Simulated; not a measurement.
**Polarisability and absorbance of two-dimensional TePdS (model structure)**

Wanted: the polarisability per area and the absorbance of a TePdS (model structure) sheet. The structure is a model built here, which may or may not match a known phase.

Main program and level: unnamed code; DFT, PBE, plane-wave PAW, default files, scalar-relativistic, independent-particle optical response without local fields.

## Step 1: Set-up

The cell holds 3 atoms: 1 Te, 1 Pd and 1 S. Cell: a = 3.794 Å, b = 3.794 Å, c = 28.949 Å, α = 90.0°, β = 90.0°, γ = 120.0°. All Se replaced by S in a single layer of TePdSe. Vacuum lies along c. The height across the vacuum is the one that the program set for its solve, not the one typed.

## Step 2: Relaxation

Spectra hang on bond lengths, so the cell is first brought to its minimum.

This step: DFT, PBE, plane-wave PAW, default files, scalar-relativistic, relaxation.

File input.yaml:

```yaml
crystal:
  lattice:
    - [3.7938896, 0.0, 0.0]
    - [-1.8969448, 3.28560478, 0.0]
    - [0.0, 0.0, 18.66527267]
  atoms:
    - { symbol: Te, position: [0.66666667, 0.33333333, 0.56896872] }
    - { symbol: Pd, position: [0.0, 0.0, 0.49652134] }
    - { symbol: S, position: [0.33333333, 0.66666667, 0.43103128] }
  periodic: [true, true, false]
kpoints:
  mp_grid: { grid: [8, 8, 1] }
scf:
  occupations: { method: fermi_dirac, width: 0.05 }
hamiltonian:
  xc: pbe
  pseudopotentials: { kind: paw }
output:
  forces: true
  stress: true
relax:
  f_tol: 0.02
  max_steps: 50
  cell: {}
```

Launch:

```console
dft run input.yaml --threads 4 --pin off --max-ram 8192MiB --backend cpu --events-out ev --progress --plain --runs-dir out
```

Numbers of over 12 decimals in the logs are rounded to 6 here.

Log:

```text
Warning: crystal.periodic: the lattice vector that does not repeat stood 0.000° off the slab's normal, 18.665 Å along it as the deck builds it. The run solves the slab on a vector along the normal, 28.949 Å long, with every atom where it was (on the deck's vector they left 16.09 Å outside them, and the widest stretch free of ions among them is 1.35 Å). A fractional position that the run reports is one of the run's ce [...]
crystal.periodic: the lattice vector that does not repeat stood 0.000° off the slab's normal, 18.665 Å along it as the deck builds it. The run solves the slab on a vector along the normal, 28.949 Å long, with every atom where it was (on the deck's vector they left 16.09 Å outside them, and the widest stretch free of ions among them is 1.35 Å). A fractional position that the run reports is one of the run's cell, which [...]
Engine: dft, x86_64-unknown-linux-gnu
Pseudopotentials: kind: paw
Pseudopotential: Te, paw, valence charge 16, recommended cutoff 420 eV (normal), Te.paw
Pseudopotential: Pd, paw, valence charge 18, recommended cutoff 420 eV (normal), Pd.paw
Pseudopotential: S, paw, valence charge 6, recommended cutoff 420 eV (normal), S.paw
Functional definition: PBE
  parameter kappa = 0.804
  parameter beta = 0.066725
  exchange = pbe_x(kappa = kappa, mu = beta*pi^2/3)
  correlation = pbe_c(beta = beta)
Crystal: 3 atoms, lattice volume = 360.859 Å³
Basis set: ecut = 420 eV, 7057 PW (Γ), exchange–correlation on 54×54×400 points (8 copies of the dense FFT grid, shifted against one another)
Bands: 24, of which v1, the nominal top of the filled ones, is band 20 counted from 1 (19 counted from 0)
Symmetry: 6 space group operations
Space group: P3m1 (ITA 156), of the structure as read, at distance tolerance 7.1e-5 Å
k-points: 10 of 64 (time reversal used)
Non-local potential: Te, projectors of the file, l = 0: 2, l = 1: 2, l = 2: 2, l = 3: 2
Non-local potential: Pd, projectors of the file, l = 0: 2, l = 1: 2, l = 2: 2, l = 3: 1
Non-local potential: S, projectors of the file, l = 0: 2, l = 1: 2, l = 2: 2
PAW form: soft (Blöchl's): semilocal exchange-correlation on the pseudo side does not see the compensation charge
PAW one-centre angular grid: Te, 590 points (default); XC on 64 Gauss nodes
PAW one-centre angular grid: Pd, 590 points (default); XC on 64 Gauss nodes
PAW one-centre angular grid: S, 110 points (default); XC on 64 Gauss nodes
Initial density: superposition of atomic densities (neutral atoms: chi_scale 0, normalization atom), corrected by the library's trained network
Initial wavefunctions: pseudopotential atomic-orbital guess
Functional: x = pbe(κ = 0.804, μ = 0.219515), c = pbe(β = 0.066725)
SCF iter   1: F=—  HF=-14855.266874 eV  |F-HF|=—  |Δ(HF+E_count)|=         —  Δρ=1.80e-3  dr2=2.43e-2  ethr=1.77e-3  ⟨swp⟩=15.5  Hψ=1984  notcnv=0
preconditioner: auto → none  [insulator: Δε(μ)=0.749 eV  Ē_g=8.068 eV  σ=0.050 eV  W_gap=1.00  n_scr=16 (ndim 8)  ℏωp=9.2 eV  f_vac=0.777  D(μ)=0.01/eV (n_scr^D=0)  ε∞_Penn≈2.3]
SCF iter   2: F=—  HF=-14855.294948 eV  |F-HF|=—  |Δ(HF+E_count)|=   2.81e-2  Δρ=3.57e-3  dr2=3.52e-1  ethr=6.09e-5  ⟨swp⟩=4.4  Hψ=735  notcnv=0
SCF iter   3: F=—  HF=-14855.272293 eV  |F-HF|=—  |Δ(HF+E_count)|=   2.27e-2  Δρ=1.61e-3  dr2=8.00e-2  ethr=6.09e-5  ⟨swp⟩=5.3  Hψ=701  notcnv=0
SCF iter   4: F=—  HF=-14855.266495 eV  |F-HF|=—  |Δ(HF+E_count)|=   5.80e-3  Δρ=6.43e-4  dr2=1.88e-3  ethr=6.09e-5  ⟨swp⟩=2.6  Hψ=333  notcnv=0
SCF iter   5: F=—  HF=-14855.266488 eV  |F-HF|=—  |Δ(HF+E_count)|=   7.28e-6  Δρ=2.40e-4  dr2=1.89e-4  ethr=4.71e-6  ⟨swp⟩=3.0  Hψ=448  notcnv=0
SCF iter   6: F=—  HF=-14855.266605 eV  |F-HF|=—  |Δ(HF+E_count)|=   1.17e-4  Δρ=6.44e-5  dr2=7.82e-6  ethr=4.73e-7  ⟨swp⟩=3.2  Hψ=490  notcnv=0
SCF iter   7: F=—  HF=-14855.266539 eV  |F-HF|=—  |Δ(HF+E_count)|=   6.61e-5  Δρ=3.57e-5  dr2=4.33e-6  ethr=1.96e-8  ⟨swp⟩=3.7  Hψ=612  notcnv=0
SCF iter   8: F=—  HF=-14855.266542 eV  |F-HF|=—  |Δ(HF+E_count)|=   2.97e-6  Δρ=7.39e-6  dr2=1.57e-7  ethr=1.08e-8  ⟨swp⟩=2.4  Hψ=390  notcnv=0
SCF iter   9: F=-14855.266542 eV  HF=-14855.266542 eV  |F-HF|=1.21e-8  |Δ(HF+E_count)|=   3.99e-7  Δρ=2.96e-6  dr2=2.73e-8  ethr=2.50e-10  ⟨swp⟩=7.1  Hψ=1110  notcnv=0
SCF 1 converged in 9 iterations: F = -14855.266542 eV  dr2 = 2.73e-8
  greatest PAW one-centre occupation: 0.999 electrons in one spin orbital (limit 2), on the Pd atom at site 1 (counted from 0), in its partial waves of l = 0
relax step   1: F+E_penalty+E_count = -14855.26654229 eV  Δ(F+E_penalty+E_count) = +0.000e0 eV  max|allowed force component| = 1.035e0 eV/Å  Δτ_max = 0.0000 Å  P = +1.257 N/m  Ω = 360.859 Å³  fix = [c, alpha, beta]  reactions: c +0.000 N/m  (9 SCF iters, dr2 threshold 1.00e-7 eV, accepted)
Crystal: 3 atoms, lattice volume = 363.898 Å³
Basis set: ecut = 420 eV, 7105 PW (Γ), exchange–correlation on 54×54×400 points (8 copies of the dense FFT grid, shifted against one another)
Initial density: handed on by an earlier stage of this run
Initial wavefunctions: those handed on with the density
iter 1 solved again at ethr=1.86e-4 eV; its pass at ethr=3.10e-3 eV (dr2=7.42e-2 eV) is discarded
SCF iter   1: F=—  HF=-14855.293974 eV  |F-HF|=—  |Δ(HF+E_count)|=         —  Δρ=6.22e-3  dr2=7.32e-2  ethr=1.86e-4  ⟨swp⟩=2.3  Hψ=1838  notcnv=0
preconditioner: auto → LDOS  [insulator: Δε(μ)=0.348 eV  Ē_g=7.869 eV  σ=0.050 eV  W_gap=0.93  n_scr=16 (ndim 8)  ℏωp=9.1 eV  f_vac=0.773  D(μ)=0.18/eV (n_scr^D=2)  ε∞_Penn≈2.3  β→1.0]
SCF iter   2: F=—  HF=-14855.305388 eV  |F-HF|=—  |Δ(HF+E_count)|=   1.14e-2  Δρ=3.21e-3  dr2=1.12e-1  ethr=1.83e-4  ⟨swp⟩=3.3  Hψ=523  notcnv=0
SCF iter   3: F=—  HF=-14855.287829 eV  |F-HF|=—  |Δ(HF+E_count)|=   1.76e-2  Δρ=7.49e-4  dr2=6.98e-3  ethr=1.83e-4  ⟨swp⟩=3.2  Hψ=490  notcnv=0
SCF iter   4: F=—  HF=-14855.287433 eV  |F-HF|=—  |Δ(HF+E_count)|=   3.96e-4  Δρ=3.03e-4  dr2=9.98e-4  ethr=1.75e-5  ⟨swp⟩=2.8  Hψ=412  notcnv=0
SCF iter   5: F=—  HF=-14855.287322 eV  |F-HF|=—  |Δ(HF+E_count)|=   1.11e-4  Δρ=7.05e-5  dr2=1.78e-5  ethr=2.50e-6  ⟨swp⟩=2.4  Hψ=361  notcnv=0
SCF iter   6: F=—  HF=-14855.287209 eV  |F-HF|=—  |Δ(HF+E_count)|=   1.13e-4  Δρ=2.90e-5  dr2=2.85e-6  ethr=4.44e-8  ⟨swp⟩=3.0  Hψ=531  notcnv=0
SCF iter   7: F=—  HF=-14855.287209 eV  |F-HF|=—  |Δ(HF+E_count)|=   2.64e-7  Δρ=1.07e-5  dr2=3.23e-7  ethr=7.13e-9  ⟨swp⟩=2.6  Hψ=448  notcnv=0
SCF iter   8: F=-14855.287209 eV  HF=-14855.287209 eV  |F-HF|=2.83e-8  |Δ(HF+E_count)|=   7.37e-8  Δρ=3.26e-6  dr2=3.85e-8  ethr=7.50e-10  ⟨swp⟩=6.7  Hψ=1055  notcnv=0
SCF 2 converged in 8 iterations: F = -14855.287209 eV  dr2 = 3.85e-8
relax step   2: F+E_penalty+E_count = -14855.28720878 eV  Δ(F+E_penalty+E_count) = -2.067e-2 eV  max|allowed force component| = 5.689e-1 eV/Å  Δτ_max = 0.0952 Å  P = -1.289 N/m  Ω = 363.898 Å³  energy of the carried Pulay correction = -1.107e-4 eV  fix = [c, alpha, beta]  reactions: c -0.000 N/m  (8 SCF iters, dr2 threshold 3.00e-7 eV, accepted)
Crystal: 3 atoms, lattice volume = 362.771 Å³
Basis set: ecut = 420 eV, 7093 PW (Γ), exchange–correlation on 54×54×400 points (8 copies of the dense FFT grid, shifted against one another)
iter 1 solved again at ethr=2.50e-5 eV; its pass at ethr=3.10e-3 eV (dr2=1.00e-2 eV) is discarded
SCF iter   1: F=—  HF=-14855.311472 eV  |F-HF|=—  |Δ(HF+E_count)|=         —  Δρ=1.87e-3  dr2=9.38e-3  ethr=2.50e-5  ⟨swp⟩=2.9  Hψ=1645  notcnv=0
preconditioner: auto → none  [insulator: Δε(μ)=0.529 eV  Ē_g=7.999 eV  σ=0.050 eV  W_gap=0.99  n_scr=16 (ndim 8)  ℏωp=9.1 eV  f_vac=0.776  D(μ)=0.04/eV (n_scr^D=0)  ε∞_Penn≈2.3]
SCF iter   2: F=—  HF=-14855.321473 eV  |F-HF|=—  |Δ(HF+E_count)|=   1.00e-2  Δρ=2.41e-3  dr2=1.51e-1  ethr=2.34e-5  ⟨swp⟩=3.1  Hψ=479  notcnv=0  recentre
SCF iter   3: F=—  HF=-14855.311279 eV  |F-HF|=—  |Δ(HF+E_count)|=   1.02e-2  Δρ=1.46e-3  dr2=1.03e-2  ethr=2.34e-5  ⟨swp⟩=2.9  Hψ=462  notcnv=0
SCF iter   4: F=—  HF=-14855.310690 eV  |F-HF|=—  |Δ(HF+E_count)|=   5.89e-4  Δρ=1.07e-3  dr2=1.17e-3  ethr=2.34e-5  ⟨swp⟩=1.4  Hψ=292  notcnv=0
SCF iter   5: F=—  HF=-14855.310687 eV  |F-HF|=—  |Δ(HF+E_count)|=   3.04e-6  Δρ=6.77e-4  dr2=3.59e-4  ethr=2.93e-6  ⟨swp⟩=2.0  Hψ=352  notcnv=0
SCF iter   6: F=—  HF=-14855.310808 eV  |F-HF|=—  |Δ(HF+E_count)|=   1.21e-4  Δρ=1.19e-4  dr2=1.85e-4  ethr=8.97e-7  ⟨swp⟩=3.0  Hψ=476  notcnv=0
SCF iter   7: F=—  HF=-14855.310689 eV  |F-HF|=—  |Δ(HF+E_count)|=   1.19e-4  Δρ=4.58e-5  dr2=7.97e-6  ethr=4.63e-7  ⟨swp⟩=1.9  Hψ=287  notcnv=0
SCF iter   8: F=—  HF=-14855.310689 eV  |F-HF|=—  |Δ(HF+E_count)|=   6.53e-8  Δρ=1.60e-5  dr2=7.84e-7  ethr=1.99e-8  ⟨swp⟩=3.1  Hψ=476  notcnv=0
SCF iter   9: F=-14855.310689 eV  HF=-14855.310689 eV  |F-HF|=7.15e-8  |Δ(HF+E_count)|=   8.30e-8  Δρ=7.21e-6  dr2=1.21e-7  ethr=7.50e-10  ⟨swp⟩=6.8  Hψ=1053  notcnv=0
SCF 3 converged in 9 iterations: F = -14855.310689 eV  dr2 = 1.21e-7
relax step   3: F+E_penalty+E_count = -14855.31068863 eV  Δ(F+E_penalty+E_count) = -2.348e-2 eV  max|allowed force component| = 1.327e-1 eV/Å  Δτ_max = 0.0508 Å  P = -0.021 N/m  Ω = 362.771 Å³  energy of the carried Pulay correction = -6.978e-5 eV  fix = [c, alpha, beta]  reactions: c -0.000 N/m  (9 SCF iters, dr2 threshold 3.00e-7 eV, accepted)
[...]
relax step   4: F+E_penalty+E_count = -14855.31160035 eV  Δ(F+E_penalty+E_count) = -9.117e-4 eV  max|allowed force component| = 2.456e-2 eV/Å  Δτ_max = 0.0120 Å  P = +0.011 N/m  Ω = 361.671 Å³  energy of the carried Pulay correction = -2.969e-5 eV  fix = [c, alpha, beta]  reactions: c +0.000 N/m  (7 SCF iters, dr2 threshold 3.00e-7 eV, accepted)
[...]
relax step   5: F+E_penalty+E_count = -14855.31162516 eV  Δ(F+E_penalty+E_count) = -2.481e-5 eV  max|allowed force component| = 6.564e-4 eV/Å  Δτ_max = 0.0019 Å  P = +0.001 N/m  Ω = 361.876 Å³  energy of the carried Pulay correction = -3.718e-5 eV  fix = [c, alpha, beta]  reactions: c +0.000 N/m  (7 SCF iters, dr2 threshold 3.77e-8 eV, accepted)
Initial wavefunctions: pseudopotential atomic-orbital guess (no wavefunctions were taken with the density)
iter 1 solved again at ethr=2.01e-6 eV; its pass at ethr=3.10e-3 eV (dr2=8.03e-4 eV) is discarded
SCF iter   1: F=—  HF=-14855.310845 eV  |F-HF|=—  |Δ(HF+E_count)|=         —  Δρ=3.63e-5  dr2=1.42e-7  ethr=2.01e-6  ⟨swp⟩=4.4  Hψ=2828  notcnv=0
eigensolver tolerance schedule: the retry pair's looser diagonalisation over-reported the residual by 5642.60 of it (diagonalisation noise at an unbounded share of the residual, at the tolerance the schedule requests for it); recorded, not acted on — ethr = c·dr2/N_el stays at c = 1.0e-1
preconditioner: auto → none  [insulator: Δε(μ)=0.524 eV  Ē_g=7.990 eV  σ=0.050 eV  W_gap=0.99  n_scr=16 (ndim 8)  ℏωp=9.2 eV  f_vac=0.775  D(μ)=0.04/eV (n_scr^D=0)  ε∞_Penn≈2.3]
SCF iter   2: F=—  HF=-14855.311311 eV  |F-HF|=—  |Δ(HF+E_count)|=   4.66e-4  Δρ=1.87e-5  dr2=3.44e-7  ethr=3.56e-10  ⟨swp⟩=5.3  Hψ=816  notcnv=0
SCF iter   3: F=—  HF=-14855.311442 eV  |F-HF|=—  |Δ(HF+E_count)|=   1.31e-4  Δρ=1.48e-5  dr2=1.95e-6  ethr=3.56e-10  ⟨swp⟩=3.8  Hψ=529  notcnv=0  recentre
SCF iter   4: F=—  HF=-14855.311517 eV  |F-HF|=—  |Δ(HF+E_count)|=   7.54e-5  Δρ=1.01e-5  dr2=2.68e-7  ethr=3.56e-10  ⟨swp⟩=3.1  Hψ=379  notcnv=0
SCF iter   5: F=—  HF=-14855.311623 eV  |F-HF|=—  |Δ(HF+E_count)|=   1.06e-4  Δρ=3.74e-6  dr2=4.19e-9  ethr=3.56e-10  ⟨swp⟩=2.6  Hψ=319  notcnv=0
SCF iter   6: F=—  HF=-14855.311657 eV  |F-HF|=—  |Δ(HF+E_count)|=   3.39e-5  Δρ=8.60e-7  dr2=6.51e-10  ethr=1.05e-11  ⟨swp⟩=3.9  Hψ=518  notcnv=0
SCF iter   7: F=—  HF=-14855.311661 eV  |F-HF|=—  |Δ(HF+E_count)|=   3.68e-6  Δρ=2.21e-7  dr2=2.56e-10  ethr=1.63e-12  ⟨swp⟩=4.0  Hψ=562  notcnv=0
SCF iter   8: F=-14855.311661 eV  HF=-14855.311661 eV  |F-HF|=1.68e-8  |Δ(HF+E_count)|=   2.50e-7  Δρ=8.98e-8  dr2=1.87e-11  ethr=1.00e-12  ⟨swp⟩=8.5  Hψ=1680  notcnv=0
SCF 6 converged in 8 iterations: F = -14855.311661 eV  dr2 = 1.87e-11
relax step   6: F+E_penalty+E_count = -14855.31166111 eV  Δ(F+E_penalty+E_count) = -3.595e-5 eV  max|allowed force component| = 5.732e-4 eV/Å  Δτ_max = 0.0000 Å  P = +0.001 N/m  Ω = 361.876 Å³  fix = [c, alpha, beta]  reactions: c +0.000 N/m  stress off target by 1.10e-3 N/m on what of the cell is left free  SCF on the basis re-selected at this cell (its energy is not comparable with the rows above)  (8 SCF iters)
basis re-selected at this cell: Δ(F+E_penalty+E_count) = -3.595e-5 eV, ΔP = -0.000 N/m vs the last step (what re-selecting the basis moved, of the pressure what is left beyond the Pulay correction that the steps carried, after the strain that the cell walked since its last selection, with what the two solves' SCF thresholds leave and, on support functions, any second-order correction that the steps lacked; it is no m [...]
SCF converged after 8 iterations
Free energy (F): -14855.311661 eV
Harris-Foulkes:  -14855.311661 eV  (|F-HF|=1.68e-8)
Internal energy: -14855.310961 eV  (E = F + TS)
E sigma→0 (E₀):  -14855.311311 eV
Entropy (-TS):   -0.000700 eV (-0.233 meV/atom)
Fermi energy:    -5.182172 eV
--- Per-component energies (eV) ---
  E_band       = -1162.094661
  E_kinetic    = 797.510261
  E_local      = -73454.894377  (includes V_loc(G=0)·N_el)
  E_nonlocal   = -65.862365
  E_hartree    = 36337.882963
  E_xc         = -388.917662
  E_vxc        = -401.643898  (∫ρ·V_xc dr)
  E_paw        = -9011.934188  (= ΣΔE_a)
  E_vpaw       = -712.970376  (= ΣTr[D̂ρ^β])
  E_aug_tail   = 0.000021  (compensation charges beyond the density's cutoff)
  E_ewald      = 30930.904387
  E_smearing   = -0.000700  (= −TS)
  E_closure    = -0.000000  (closes the sum)
  Σ components = -14855.311661   (vs F -14855.311661, Δ=0.00e0)
--- Forces (eV/Å), atoms counted from 1 ---
  atom   1  Te     0.00000000     0.00000000    -0.00031571
  atom   2  Pd     0.00000000    -0.00000000     0.00057220
  atom   3  S     -0.00000000    -0.00000000    -0.00025948
  max |Σ_I F_I| component: 2.99e-6 eV/Å
--- 2D stress c σ (N/m, compression-positive) ---
        0.001100       0.000000       0.000000
       -0.000000       0.001100       0.000000
        0.000000       0.000000       0.000000
  P = ½ c Tr σ = 0.0011 N/m
--- Relaxed structure (5 steps of the walk, 5 accepted, 1 SCFs on fresh bases) ---
  F+E_penalty+E_count = -14855.31166111 eV   max|allowed force component| = 5.732e-4 eV/Å   (the final SCF, on the basis selected at the relaxed cell)
  cell:  # Å, volume = 361.8764 Å³
    - [3.799233, 0.0, 0]
    - [-1.899617, 3.290233, 0]
    - [0, 0, 28.949280]
  atoms:
    - { symbol: Te, position: [0.666667, 0.333333, 0.368493] }
    - { symbol: Pd, position: [1.6851954066809976e-18, 0, 0.318413] }
    - { symbol: S, position: [0.333333, 0.666667, 0.277988] }
```

It took 7 s on 4 threads of Intel Xeon 6975P-C (Granite Rapids), shared host; peak memory 0.73 GiB; 25 s of CPU time.

With the open boundary the program solves in a cell lengthened to 28.9 Å along the normal; volumes below are of that cell.

The steps of the relaxation:

```tsv
step	energy less that of the first step (eV)	largest force component (eV/Å)	volume (Å³)
1	0.0000	1.0352	360.86
2	-0.0207	0.5689	363.90
3	-0.0441	0.1327	362.77
4	-0.0451	0.0246	361.67
5	-0.0451	0.0007	361.88
6*	-0.0451	0.0006	361.88
```

Relaxation steps marked * repeat the geometry before them on a plane-wave basis chosen anew for their cell, so energy and pressure can jump there.

The run keeps the 6 symmetry operations that it works with, so distortions that break them were not tested.

```tsv
cell as run	before	after	change
a (Å)	3.794	3.799	+0.1 %
b (Å)	3.794	3.799	+0.1 %
```

The atoms that moved most (Å, along periodic axes as changes of fractional coordinates times the final cell, across vacuum about the mean position):

```tsv
atom	dx	dy	dz	length
Pd2	0.000	0.000	-0.050	0.050
Te1	0.000	0.000	0.048	0.048
```

Final coordinates:

```
Te Pd S
1.0
     3.79923    0.00000    0.00000
    -1.89962    3.29023    0.00000
     0.00000    0.00000   28.94928
Te Pd S
1 1 1
Cartesian
  1.8996 1.0967 10.6676
  0.0000 0.0000 9.2178
  0.0000 2.1935 8.0475
```

The relaxation ends with a largest force component of 5.7e-4 eV/Å.

## Step 3: Ground state and bands

First the ground state: is it a metal or has it a gap?

This step: DFT, PBE, plane-wave PAW, default files, scalar-relativistic, ground state.

File input.yaml:

```yaml
crystal:
  lattice:
    - [3.7992332401, 0.0, 0.0]
    - [-1.8996166201, 3.2902325009, 0.0]
    - [0.0, 0.0, 28.949279858]
  atoms:
    - { symbol: Te, position: [0.6666666667, 0.3333333333, 0.3684928158] }
    - { symbol: Pd, position: [0.0, 0.0, 0.3184132526] }
    - { symbol: S, position: [0.3333333333, 0.6666666667, 0.27798767] }
  periodic: [true, true, false]
kpoints:
  mp_grid: { grid: [8, 8, 1] }
  band_path:
    path:
      - [0.0, 0.0, 0.0]
      - [0.5, 0.0, 0.0]
      - [0.33333333, 0.33333333, 0.0]
      - [0.0, 0.0, 0.0]
    npoints: 20
scf:
  occupations: { method: fermi_dirac, width: 0.05 }
  n_extra_bands: 7
hamiltonian:
  xc: pbe
  pseudopotentials: { kind: paw }
output:
  forces: true
  stress: true
  populations: true
  write_bands: true
```

Log:

```text
[...]
Crystal: 3 atoms, lattice volume = 361.876 Å³
Basis set: ecut = 420 eV, 7093 PW (Γ), exchange–correlation on 54×54×400 points (8 copies of the dense FFT grid, shifted against one another)
Bands: 27, of which v1, the nominal top of the filled ones, is band 20 counted from 1 (19 counted from 0)
Symmetry: 6 space group operations
[...]
k-points: 10 of 64 (time reversal used)
[...]
SCF iter   1: F=—  HF=-14855.310068 eV  |F-HF|=—  |Δ(HF+E_count)|=         —  Δρ=1.75e-3  dr2=1.43e-2  ethr=1.77e-3  ⟨swp⟩=15.9  Hψ=2287  notcnv=0  defer=6
[...]
SCF iter  10: F=-14855.311661 eV  HF=-14855.311661 eV  |F-HF|=1.39e-8  |Δ(HF+E_count)|=   2.75e-8  Δρ=2.79e-6  dr2=1.77e-8  ethr=2.50e-10  ⟨swp⟩=20.2  Hψ=1701  notcnv=0
SCF 1 converged in 10 iterations: F = -14855.311661 eV  dr2 = 1.77e-8
[...]
NSCF: frozen V_eff on 61 k-points
SCF converged after 10 iterations
Free energy (F): -14855.311661 eV
[...]
Internal energy: -14855.310961 eV  (E = F + TS)
E sigma→0 (E₀):  -14855.311311 eV
Entropy (-TS):   -0.000700 eV (-0.233 meV/atom)
Fermi energy:    -5.182164 eV
[...]
--- Forces (eV/Å), atoms counted from 1 ---
  atom   1  Te     0.00000000    -0.00000000    -0.00033472
  atom   2  Pd    -0.00000000     0.00000000     0.00054709
  atom   3  S     -0.00000000     0.00000000    -0.00026489
  max |Σ_I F_I| component: 5.25e-5 eV/Å
--- 2D stress c σ (N/m, compression-positive) ---
        0.001152      -0.000000       0.000000
       -0.000000       0.001152       0.000000
        0.000000       0.000000       0.000000
  P = ½ c Tr σ = 0.0012 N/m
--- Band table (eV; the first three rows and the last of 10) ---
  k-point 0: bands = [... 16 lower, -7.1552, -5.9019, -5.4256, -5.4256, -3.2185, -3.2185, -1.4117, -0.3726, ... 3 higher]
  k-point 1: bands = [... 16 lower, -7.2702, -6.0444, -5.5964, -5.5590, -4.0645, -3.3988, -1.1383, -0.0290, ... 3 higher]
  k-point 2: bands = [... 16 lower, -7.6797, -6.6543, -6.0595, -5.7268, -4.7911, -3.5802, -0.5366, 0.1276, ... 3 higher]
  k-point 9: bands = [... 16 lower, -8.4205, -7.6477, -7.1268, -6.6994, -4.9012, -3.9050, 0.2253, 1.5510, ... 3 higher]
  the weakly bound empty levels are not read free of the cell's end (no_gap_told)
--- Löwdin populations: 3 sites ---
  site symbol       q [e]
     0     Te     16.1825
     1     Pd     16.9826
     2      S      6.5517
  spilling = 0.007080 (of n_electrons = 40.000000)
```

The job ended after 4.3 s (4 threads; peak memory 0.87 GiB; 16 s of CPU time).

Read-outs, printed or worked out from the files:

| Property | Result |
| --- | --- |
| free energy | -14855.3117 eV |
| Fermi energy | -5.182 eV |
| gap by band count | 0.5243 eV |
| electrons | 40 |
| symmetry operations | 6 |
| gap on the path | 0.4343 eV |
| least direct gap on the path | 0.8005 eV |

There is a gap, 0.43 eV on the path, so no carriers' term is needed.

Electronic bands along the path, in eV, zero at the Fermi level; v1 is the highest filled band, c1 the lowest empty one:

```tsv
point	v4	v3	v2	v1	c1	c2	c3	c4
Γ	-1.97	-0.72	-0.24	-0.24	1.96	1.96	3.77	4.81
halfway	-2.50	-1.47	-0.88	-0.55	0.39	1.60	4.65	5.31
M	-3.03	-2.53	-2.08	-1.55	1.19	1.61	4.26	5.47
halfway	-3.10	-2.73	-1.96	-1.40	0.64	1.30	5.02	6.63
K	-3.31	-2.29	-1.99	-1.63	0.19	1.26	5.54	6.62
halfway	-2.65	-1.60	-1.44	-0.42	0.70	0.92	4.91	6.07
Γ	-1.97	-0.72	-0.24	-0.24	1.96	1.96	3.77	4.81
```

(Continued in part 2 of 2.)

[Logs are printed without paths, hosts, clocks, repeated set-up lines and the standing remarks that a program may print on its own settings, such as how far it seeks lower states.]

[Hosts, paths, dates, database ids (printed as entryN), source tags and the programs' standing remarks are cut or masked in the printed files.]
